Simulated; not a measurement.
# Convergence of a linear-scaling basis for amorphous SiO1.8 (140 atoms)

Wanted: errors and times of a linear-scaling basis for amorphous SiO1.8 (140 atoms). A setting counts as converged where the r.m.s. difference of forces stays under 1 % of the r.m.s. force.

Main program and level: unnamed code; Kohn-Sham DFT, PBE, PAW (set soft_2), plane waves.

### 1. The starting structure

The cell holds 140 atoms: 50 Si and 90 O. Cell: a = 13.095 Å, b = 13.095 Å, c = 13.095 Å, α = 90.0°, β = 90.0°, γ = 90.0°. 140 atoms (50 Si, 90 O) placed at random at 2.1 g/cm³, melted at 5000 K for 10 ps at fixed volume with the Tersoff Si-O potential (Munetoh et al., Comput. Mater. Sci. 39, 334 (2007)). Quenched from 3800 K to 300 K at 100 K/ps and fixed volume, annealed at 2000 K for 20 ps, held 5 ps.

Limits known from the start: The quench rate of 100 K/ps is many orders above laboratory rates, so the cell is likely richer in defects and strain than a real sample. The network of bonds at the start is that of the classical potential that made the cell, and needn't be the one that DFT or experiment would give. Sampling is at Γ alone, for a cell whose shortest periodic width is 13 Å.

### 2. Plane-wave single point

The first run uses the default basis; a harder plane-wave run follows as the reference for the support functions.

input.yaml reads:

```yaml
crystal:
  lattice:
    - [13.0955, 0.0, 0.0]
    - [0.0, 13.0955, 0.0]
    - [0.0, 0.0, 13.0955]
  atoms:
    - { symbol: Si, position: [0.99887, 0.79146, 0.74543] }
    - { symbol: Si, position: [0.12739, 0.83423, 0.97283] }
    - { symbol: Si, position: [0.42231, 0.40978, 0.40101] }
    - { symbol: Si, position: [0.11593, 0.38853, 0.46769] }
    - { symbol: Si, position: [0.60551, 0.86112, 0.87208] }
    - { symbol: Si, position: [0.0045, 0.93683, 0.3987] }
    - { symbol: Si, position: [0.29747, 0.71576, 0.84245] }
    - { symbol: Si, position: [0.38289, 0.04269, 0.5383] }
    - { symbol: Si, position: [0.39166, 0.7503, 0.207] }
    - { symbol: Si, position: [0.86172, 0.52148, 0.24258] }
    - { symbol: Si, position: [0.52788, 0.419, 0.16983] }
    - { symbol: Si, position: [0.60782, 0.19343, 0.19334] }
    - { symbol: Si, position: [0.00997, 0.16414, 0.44266] }
    - { symbol: Si, position: [0.575, 0.97968, 0.06918] }
    - { symbol: Si, position: [0.1058, 0.60822, 0.46157] }
    - { symbol: Si, position: [0.41102, 0.96772, 0.31608] }
    - { symbol: Si, position: [0.21771, 0.16305, 0.66179] }
    - { symbol: Si, position: [0.27202, 0.55027, 0.90396] }
    - { symbol: Si, position: [0.45056, 0.46196, 0.76652] }
    - { symbol: Si, position: [0.95812, 0.70657, 0.09507] }
    - { symbol: Si, position: [0.1949, 0.64788, 0.11785] }
    - { symbol: Si, position: [0.55488, 0.22553, 0.50117] }
    - { symbol: Si, position: [0.78332, 0.8584, 0.14557] }
    - { symbol: Si, position: [0.48317, 0.78241, 0.98443] }
    - { symbol: Si, position: [0.74008, 0.71269, 0.33537] }
    - { symbol: Si, position: [0.17113, 0.62162, 0.68817] }
    - { symbol: Si, position: [0.06481, 0.41645, 0.85378] }
    - { symbol: Si, position: [0.52221, 0.60201, 0.32039] }
    - { symbol: Si, position: [0.77241, 0.13632, 0.49993] }
    - { symbol: Si, position: [0.48838, 0.53795, 0.97646] }
    - { symbol: Si, position: [0.07316, 0.2639, 0.22753] }
    - { symbol: Si, position: [0.23639, 0.8983, 0.43658] }
    [... 102 atom lines left out ...]
    - { symbol: O, position: [0.93553, 0.76886, 0.63477] }
    - { symbol: O, position: [0.56669, 0.88214, 0.75546] }
    - { symbol: O, position: [0.77786, 0.103, 0.6193] }
    - { symbol: O, position: [0.8819, 0.17136, 0.4504] }
    - { symbol: O, position: [0.07809, 0.689, 0.74138] }
    - { symbol: O, position: [0.59547, 0.96463, 0.94492] }
kpoints:
  mp_grid: { grid: [1, 1, 1] }
hamiltonian:
  xc: pbe
scf:
  occupations: { method: gaussian, width: 0.025 }
output:
  forces: true
  stress: true
  populations: true
  dos:
    method: { smearing: { sigma: 0.15 } }
    de: 0.1
    projected: { site_lists: { O: [O], Si: [Si] } }
  eigenvalues: true
  write_density: true
  write_potential: true
  volumetric_format: npy
```

Run with:

```
dft run input.yaml --threads 4 --pin off --max-ram 15872MiB --backend cpu --events-out ev --progress --plain --runs-dir out
```

Numbers of over 12 decimals in the logs are rounded to 6 here.

What it wrote:

```text
Engine: dft, aarch64-unknown-linux-gnu
Pseudopotentials: kind: paw
Pseudopotential: Si, paw, valence charge 4, recommended cutoff 420 eV (normal), Si.paw
Pseudopotential: O, paw, valence charge 6, recommended cutoff 420 eV (normal), O.paw
[... 5 lines on functional and potentials left out ...]
Crystal: 140 atoms, lattice volume = 2245.775 Å³
Basis set: ecut = 420 eV, 43819 PW (Γ), exchange–correlation on 180×180×180 points (8 copies of the dense FFT grid, shifted against one another)
Bands: 510, of which v1, the nominal top of the filled ones, is band 370 counted from 1 (369 counted from 0)
Symmetry: 1 space group operations
Space group: P1 (ITA 1), of the structure as read, at distance tolerance 1.3e-4 Å
k-points: 1
[... 5 lines on functional and potentials left out ...]
Initial density: superposition of atomic densities (neutral atoms: chi_scale 0, normalization atom), corrected by the library's trained network
Initial wavefunctions: pseudopotential atomic-orbital guess
Functional: x = pbe(κ = 0.804, μ = 0.219515), c = pbe(β = 0.066725)
SCF iter   1: F=—  HF=-82921.231041 eV  |F-HF|=—  |Δ(HF+E_count)|=         —  Δρ=1.31e-2  dr2=1.37e1  ethr=1.77e-3  ⟨swp⟩=6.0  Hψ=2451  notcnv=0  defer=63
preconditioner: auto → Resta (q_TF=auto, 2.267 Å⁻¹)  ε∞=3.1  [insulator: Δε(μ)=0.107 eV  Ē_g=14.630 eV  σ=0.025 eV  W_gap=1.00  n_scr=460 (ndim 8)  ℏωp=21.2 eV  f_vac=0.256  D(μ)=0.91/eV (n_scr^D=0)  ε∞_Penn≈3.1]
SCF iter   2: F=—  HF=-82922.675457 eV  |F-HF|=—  |Δ(HF+E_count)|=    1.44e0  Δρ=3.01e-2  dr2=5.97e1  ethr=1.77e-3  ⟨swp⟩=3.0  Hψ=879  notcnv=0  defer=131  recentre
SCF iter   3: F=—  HF=-82920.395881 eV  |F-HF|=—  |Δ(HF+E_count)|=    2.28e0  Δρ=8.00e-3  dr2=2.76e0  ethr=1.77e-3  ⟨swp⟩=3.0  Hψ=1262  notcnv=0  defer=88
SCF iter   4: F=—  HF=-82920.049459 eV  |F-HF|=—  |Δ(HF+E_count)|=   3.46e-1  Δρ=5.58e-3  dr2=2.33e0  ethr=3.73e-4  ⟨swp⟩=3.0  Hψ=662  notcnv=0  defer=135
SCF iter   5: F=—  HF=-82920.008019 eV  |F-HF|=—  |Δ(HF+E_count)|=   4.14e-2  Δρ=5.37e-3  dr2=2.06e0  ethr=3.15e-4  ⟨swp⟩=3.0  Hψ=601  notcnv=0  defer=129
SCF iter   6: F=—  HF=-82919.894685 eV  |F-HF|=—  |Δ(HF+E_count)|=   1.13e-1  Δρ=2.37e-3  dr2=1.76e-1  ethr=2.79e-4  ⟨swp⟩=2.0  Hψ=392  notcnv=0  defer=129
SCF iter   7: F=—  HF=-82919.900917 eV  |F-HF|=—  |Δ(HF+E_count)|=   6.23e-3  Δρ=7.23e-3  dr2=1.93e0  ethr=2.38e-5  ⟨swp⟩=2.0  Hψ=601  notcnv=0  defer=129
SCF iter   8: F=—  HF=-82919.916603 eV  |F-HF|=—  |Δ(HF+E_count)|=   1.57e-2  Δρ=3.03e-3  dr2=4.31e-1  ethr=2.38e-5  ⟨swp⟩=3.0  Hψ=674  notcnv=0  defer=129
SCF iter   9: F=—  HF=-82919.895170 eV  |F-HF|=—  |Δ(HF+E_count)|=   2.14e-2  Δρ=2.17e-3  dr2=1.80e-1  ethr=2.38e-5  ⟨swp⟩=1.0  Hψ=587  notcnv=0  defer=134
SCF iter  10: F=—  HF=-82919.880784 eV  |F-HF|=—  |Δ(HF+E_count)|=   1.44e-2  Δρ=9.93e-4  dr2=4.28e-2  ethr=2.38e-5  ⟨swp⟩=2.0  Hψ=390  notcnv=0  defer=134
[...]
SCF iter  12: F=—  HF=-82919.878842 eV  |F-HF|=—  |Δ(HF+E_count)|=   2.44e-4  Δρ=4.24e-4  dr2=7.06e-3  ethr=2.06e-7  ⟨swp⟩=2.0  Hψ=658  notcnv=0  defer=134
SCF iter  13: F=—  HF=-82919.878629 eV  |F-HF|=—  |Δ(HF+E_count)|=   2.13e-4  Δρ=4.42e-5  dr2=1.04e-4  ethr=2.06e-7  ⟨swp⟩=2.0  Hψ=657  notcnv=0  defer=134
SCF iter  14: F=—  HF=-82919.878665 eV  |F-HF|=—  |Δ(HF+E_count)|=   3.65e-5  Δρ=1.12e-4  dr2=5.06e-4  ethr=1.41e-8  ⟨swp⟩=2.0  Hψ=658  notcnv=0  defer=134
SCF iter  15: F=—  HF=-82919.878650 eV  |F-HF|=—  |Δ(HF+E_count)|=   1.59e-5  Δρ=2.45e-5  dr2=3.63e-5  ethr=1.41e-8  ⟨swp⟩=2.0  Hψ=398  notcnv=0  defer=134
SCF iter  16: F=—  HF=-82919.878493 eV  |F-HF|=—  |Δ(HF+E_count)|=   1.56e-4  Δρ=3.13e-5  dr2=3.94e-5  ethr=4.91e-9  ⟨swp⟩=3.0  Hψ=878  notcnv=0  defer=134
SCF iter  17: F=—  HF=-82919.878494 eV  |F-HF|=—  |Δ(HF+E_count)|=   3.81e-7  Δρ=2.81e-5  dr2=3.34e-5  ethr=4.91e-9  ⟨swp⟩=2.0  Hψ=390  notcnv=0  defer=134
SCF iter  18: F=—  HF=-82919.878493 eV  |F-HF|=—  |Δ(HF+E_count)|=   1.07e-6  Δρ=1.07e-5  dr2=4.92e-6  ethr=4.51e-9  ⟨swp⟩=2.0  Hψ=378  notcnv=0  defer=134
SCF iter  19: F=—  HF=-82919.878493 eV  |F-HF|=—  |Δ(HF+E_count)|=   9.92e-8  Δρ=3.80e-6  dr2=7.96e-7  ethr=6.65e-10  ⟨swp⟩=2.0  Hψ=381  notcnv=0  defer=134
SCF iter  20: F=—  HF=-82919.878493 eV  |F-HF|=—  |Δ(HF+E_count)|=   8.31e-9  Δρ=2.61e-6  dr2=2.37e-7  ethr=1.08e-10  ⟨swp⟩=2.0  Hψ=384  notcnv=0  defer=134
SCF iter  21: F=-82919.878493 eV  HF=-82919.878493 eV  |F-HF|=3.39e-8  |Δ(HF+E_count)|=   3.65e-9  Δρ=1.41e-6  dr2=5.99e-8  ethr=1.35e-11  ⟨swp⟩=23.0  Hψ=4336  notcnv=0
SCF 1 converged in 21 iterations: F = -82919.878493 eV  dr2 = 5.99e-8
  greatest PAW one-centre occupation: 0.886 electrons in one spin orbital (limit 2), on the O atom at site 82 (counted from 0), in its partial waves of l = 0
WARN: The input density's exchange-correlation potential varies sharply where the density is thin. Do not read a vacuum level from v_tot or v_xc, or from such a field of the output density. On a cell that repeats whose density bears no net charge and no dipole along the vacuum's axis use v_es (v_loc + v_h of the components); [...]
SCF converged after 21 iterations
Free energy (F): -82919.878493 eV
Harris-Foulkes:  -82919.878493 eV  (|F-HF|=3.39e-8)
Internal energy: -82919.878153 eV  (E = F + TS)
E sigma→0 (E₀):  -82919.878323 eV
Entropy (-TS):   -0.000340 eV (-0.002 meV/atom)
Fermi energy:    5.017964 eV
--- Per-component energies (eV) ---
  E_band       = -4328.425462
  E_kinetic    = 18208.929264
  E_local      = -69316.820924  (includes V_loc(G=0)·N_el)
  E_nonlocal   = 5502.965974
  E_hartree    = 27775.669307
  E_xc         = -9435.172341
  E_vxc        = -10862.341452  (∫ρ·V_xc dr)
  E_paw        = -39925.427302  (= ΣΔE_a)
  E_vpaw       = -3412.719418  (= ΣTr[D̂ρ^β])
  E_aug_tail   = 0.226862  (compensation charges beyond the density's cutoff)
  E_ewald      = -15730.248993
  E_smearing   = -0.000340  (= −TS)
  E_closure    = 0.000000  (closes the sum)
  Σ components = -82919.878493   (vs F -82919.878493, Δ=0.00e0)
--- Forces (eV/Å), atoms counted from 1 ---
  atom   1  Si     0.70582306     1.14892518     1.50204231
  atom   2  Si    -0.78040017     3.66234798    -5.51713654
  atom   3  Si    -3.30369541    -0.46574642     1.42882624
  atom   4  Si     1.97673484    -2.77743524     0.31092238
  atom   5  Si    -0.88698784    -0.74153248     3.01271188
  atom   6  Si    -1.28696705    -3.03067709     0.34527253
  atom   7  Si    -1.28245918     1.17947419     5.13391598
  atom   8  Si     1.31921351     3.54152466     2.27593547
  atom   9  Si     1.76419485     2.49546271    -2.54218758
  atom  10  Si    -1.81562692    -0.41347511    -1.12272349
  atom  11  Si    -1.29840234    -0.55160718     2.39906181
  atom  12  Si     2.08542160    -0.22041282    -0.87521694
  atom  13  Si    -0.17400325     3.26628488    -2.89023262
  atom  14  Si     1.51374109    -0.71848426    -1.57381436
[...]
atom 139  O      2.65039390    -2.93947494    -1.62957410
  atom 140  O      1.54324835     2.13474987    -0.22396436
  max |Σ_I F_I| component: 6.68e-5 eV/Å
--- Stress (GPa, compression-positive) ---
        1.428303      -0.468786      -0.984289
       -0.468785       0.508304       1.149703
       -0.984289       1.149702       2.729961
  P = ⅓ Tr σ = 1.5555 GPa (15.555 kbar)
--- Band table (eV) ---
  k-point 0: bands = ["-21.2749", "-20.8646", "-20.4579", "-20.4209", [... 494 levels ...], "11.1803", "11.1937", "11.2304", "11.2515", "11.2949", "11.3337", "11.3403", "11.3645", "11.3862", "11.4410", "11.4801", "11.4847"]
--- Löwdin populations: 140 sites ---
  site symbol       q [e]
     0     Si      2.3019
     1     Si      2.4217
     2     Si      2.8016
[...]
139      O      6.7935
  spilling = 0.014398 (of n_electrons = 740.000000)
```

It took 63 s on 4 threads of Arm Neoverse V2, shared host; peak memory 3 GiB; 4.1 min of CPU time.

Reading the cycles: dr2 is the Hartree energy of the density residual (eV), the measure of convergence; HF is the Harris–Foulkes estimate of the energy, which meets the free energy F at convergence.

The program notes that the exchange-correlation potential is rough where the density is thin.

The run gave:

```yaml
free_energy: -82919.8785 eV
free_energy_per_atom: -592.2848 eV/atom
scf_cycles: 21
pressure: 1.556 GPa
r_m_s_force_component: 1.825 eV/Å
longest_force: 7.85 eV/Å
fermi_energy: 5.018 eV
spacing_of_highest_filled_and_lowest_empty_level: 0.1052 eV
spilling_of_the_projection: 0.0144
```

The r.m.s. force component of 1.8 eV/Å and the pressure of 1.6 GPa set the scale for the differences below.

### 3. Plane waves at 750 eV (750 eV)

A harder cutoff gives the support functions a reference with less basis error.

input.yaml, the sections that differ from step 2:

```yaml
output:
  forces: true
  eigenvalues: true
basis:
  ecutwfc: "750 eV"
# crystal, kpoints, hamiltonian, scf: as in step 2
```

What it wrote:

```text
[...]
Crystal: 140 atoms, lattice volume = 2245.775 Å³
Basis set: ecut = 750 eV, 104943 PW (Γ), exchange–correlation on 240×240×240 points (8 copies of the dense FFT grid, shifted against one another)
Bands: 510, of which v1, the nominal top of the filled ones, is band 370 counted from 1 (369 counted from 0)
Symmetry: 1 space group operations
[...]
k-points: 1
[...]
SCF iter   1: F=—  HF=-82921.807625 eV  |F-HF|=—  |Δ(HF+E_count)|=         —  Δρ=1.31e-2  dr2=1.37e1  ethr=1.77e-3  ⟨swp⟩=6.0  Hψ=2466  notcnv=0  defer=66
[...]
SCF iter   4: F=—  HF=-82920.615749 eV  |F-HF|=—  |Δ(HF+E_count)|=   3.51e-1  Δρ=5.59e-3  dr2=2.33e0  ethr=3.73e-4  ⟨swp⟩=3.0  Hψ=662  notcnv=0  defer=54
automatic band count: iteration 4 solves 429 bands in place of 510: the levels show a gap, and the empty bands left out lie too high to hold charge; the band table lists the bands solved (type scf.n_extra_bands for more)
SCF iter   5: F=—  HF=-82920.572256 eV  |F-HF|=—  |Δ(HF+E_count)|=   4.35e-2  Δρ=5.38e-3  dr2=2.06e0  ethr=3.15e-4  ⟨swp⟩=3.0  Hψ=509  notcnv=0  defer=48
SCF iter   6: F=—  HF=-82920.458307 eV  |F-HF|=—  |Δ(HF+E_count)|=   1.14e-1  Δρ=2.37e-3  dr2=1.76e-1  ethr=2.79e-4  ⟨swp⟩=2.0  Hψ=392  notcnv=0  defer=48
[...]
SCF iter  20: F=—  HF=-82920.441848 eV  |F-HF|=—  |Δ(HF+E_count)|=   1.05e-8  Δρ=2.22e-6  dr2=1.68e-7  ethr=8.87e-11  ⟨swp⟩=2.0  Hψ=384  notcnv=0  defer=53
SCF iter  21: F=-82920.441848 eV  HF=-82920.441848 eV  |F-HF|=3.59e-8  |Δ(HF+E_count)|=   1.05e-8  Δρ=1.41e-6  dr2=6.18e-8  ethr=1.35e-11  ⟨swp⟩=14.0  Hψ=1632  notcnv=0
SCF 1 converged in 21 iterations: F = -82920.441848 eV  dr2 = 6.18e-8
[...]
SCF converged after 21 iterations
Free energy (F): -82920.441848 eV
[...]
Internal energy: -82920.441510 eV  (E = F + TS)
E sigma→0 (E₀):  -82920.441679 eV
Entropy (-TS):   -0.000339 eV (-0.002 meV/atom)
Fermi energy:    5.018434 eV
[...]
Σ components = -82920.441848   (vs F -82920.441848, Δ=0.00e0)
--- Forces (eV/Å), atoms counted from 1 ---
  atom   1  Si     0.70612038     1.14904831     1.50244262
  atom   2  Si    -0.78143018     3.66193908    -5.51714579
  atom   3  Si    -3.30418699    -0.46594737     1.42927176
  atom   4  Si     1.97681645    -2.77719179     0.31083002
[...]
atom 140  O      1.54430147     2.13509732    -0.22485323
  max |Σ_I F_I| component: 3.32e-5 eV/Å
--- Band table (eV) ---
[...]
```

Elapsed: 88 s, on 4 threads; peak memory 6.2 GiB; 5.8 min of CPU time.

Forces differ from the reference by 0.68 meV/Å r.m.s., 0.037 % of their size, well within a tolerance of 1 %; the energy by -4.0 meV/atom.

### 4. Support functions medium

The cell is solved in localised support functions. Besides, the program derives a nominal cutoff of 464 eV for this run, against the reference's 750.

This step: Kohn-Sham DFT, PBE, PAW (set soft_2), localised support functions (medium).

input.yaml, the sections that differ from step 3:

```yaml
scf:
  occupations: { method: gaussian, width: 0.025 }
  eigensolver: { kind: { support_functions: { accuracy: medium } } }
  max_iter: 150
# crystal, kpoints, hamiltonian, output: as in step 3
# basis: removed
```

What it wrote:

```text
Warning: scf.eigensolver.kind.support_functions: disabling space-group detection — the functions' gradient is summed over unrotated k-points, so no spatial operation reduces the k-mesh or symmetrises the density; time reversal is kept, so that k and −k are solved as one point where they differ and the mesh holds both, and exact exchange and, on two spinor components, a DFT+U term hold to it where the run has them: [...]
Warning: basis.ecutwfc = 464 eV, auto-derived: no grid that the accuracy of the support functions lays serves the files at the lower one that their records recommend; a deck with other species or settings can derive another value
settings of this run that can trade accuracy for cost: scf.eigensolver.kind.support_functions [...]
[...]
Crystal: 140 atoms, lattice volume = 2245.775 Å³
Basis set: ecut = 464 eV, 50883 PW (Γ), exchange–correlation on 192×192×192 points (8 copies of the dense FFT grid, shifted against one another)
Bands: 444, of which v1, the nominal top of the filled ones, is band 370 counted from 1 (369 counted from 0)
Symmetry: 1 space group operations
k-points: 1
[...]
SCF iter   1: F=—  HF=-82900.241432 eV  |F-HF|=—  |Δ(HF+E_count)|=         —  Δρ=1.06e-1  dr2=2.62e2  ethr=1.00e-1
[...]
SCF iter  20: F=—  HF=-82920.543967 eV  |F-HF|=—  |Δ(HF+E_count)|=   8.34e-7  Δρ=9.43e-6  dr2=3.57e-6  ethr=8.85e-10  κ⁻¹=2.5e-5(r=7)
SCF iter  21: F=-82920.543966 eV  HF=-82920.543967 eV  |F-HF|=7.47e-7  |Δ(HF+E_count)|=   1.56e-7  Δρ=3.19e-6  dr2=7.19e-7  ethr=4.82e-10
SCF 1 converged in 21 iterations: F = -82920.562917 eV  dr2 = 7.19e-7
[...]
SCF converged after 21 iterations
Stability not checked: this state was not tested for a lower state beside it, because the mixer in use, unlike msr1, does not test its closes by its own steps (another_mixer; see scf.mixing.algorithm and scf.lower_state_search)
Free energy (F): -82920.562917 eV
[...]
Internal energy: -82920.562588 eV  (E = F + TS)
E sigma→0 (E₀):  -82920.562752 eV
Entropy (-TS):   -0.000328 eV (-0.002 meV/atom)
Fermi energy:    5.018574 eV
[...]
Σ components = -82920.562917   (vs F -82920.562917, Δ=0.00e0)
--- Forces (eV/Å), atoms counted from 1 ---
  atom   1  Si     0.70660537     1.14902190     1.50263943
  atom   2  Si    -0.78105559     3.66197414    -5.51836229
  atom   3  Si    -3.30378806    -0.46574522     1.42854177
  atom   4  Si     1.97672221    -2.77692423     0.31102168
[...]
atom 140  O      1.54446182     2.13444080    -0.22499770
  max |Σ_I F_I| component: 2.65e-3 eV/Å
--- Band table (eV) ---
[...]
```

It took 3.1 min on 4 threads; peak memory 5.2 GiB; 12 min of CPU time.

The program notes that the band table was not solved further than the SCF left it and it switched symmetry off.

Keys that differ from the reference: basis.ecutwfc removed, support_functions.accuracy = "medium" and scf.max_iter = 150.

Forces differ from the reference by 0.35 meV/Å r.m.s., 0.019 % of their size, well within a tolerance of 1 %; the energy by -0.86 meV/atom. It took 2.1 times the reference's time (shared host, so rough). The two runs also began from different starting densities, which bears on cycles and time.

(Continued in part 2 of 3.)

[Logs are printed without paths, hosts, clocks, repeated set-up lines and the standing remarks that a program may print on its own settings, such as how far it seeks lower states.]

[Hosts, paths, dates, database ids (printed as entryN), source tags and the programs' standing remarks are cut or masked in the printed files.]
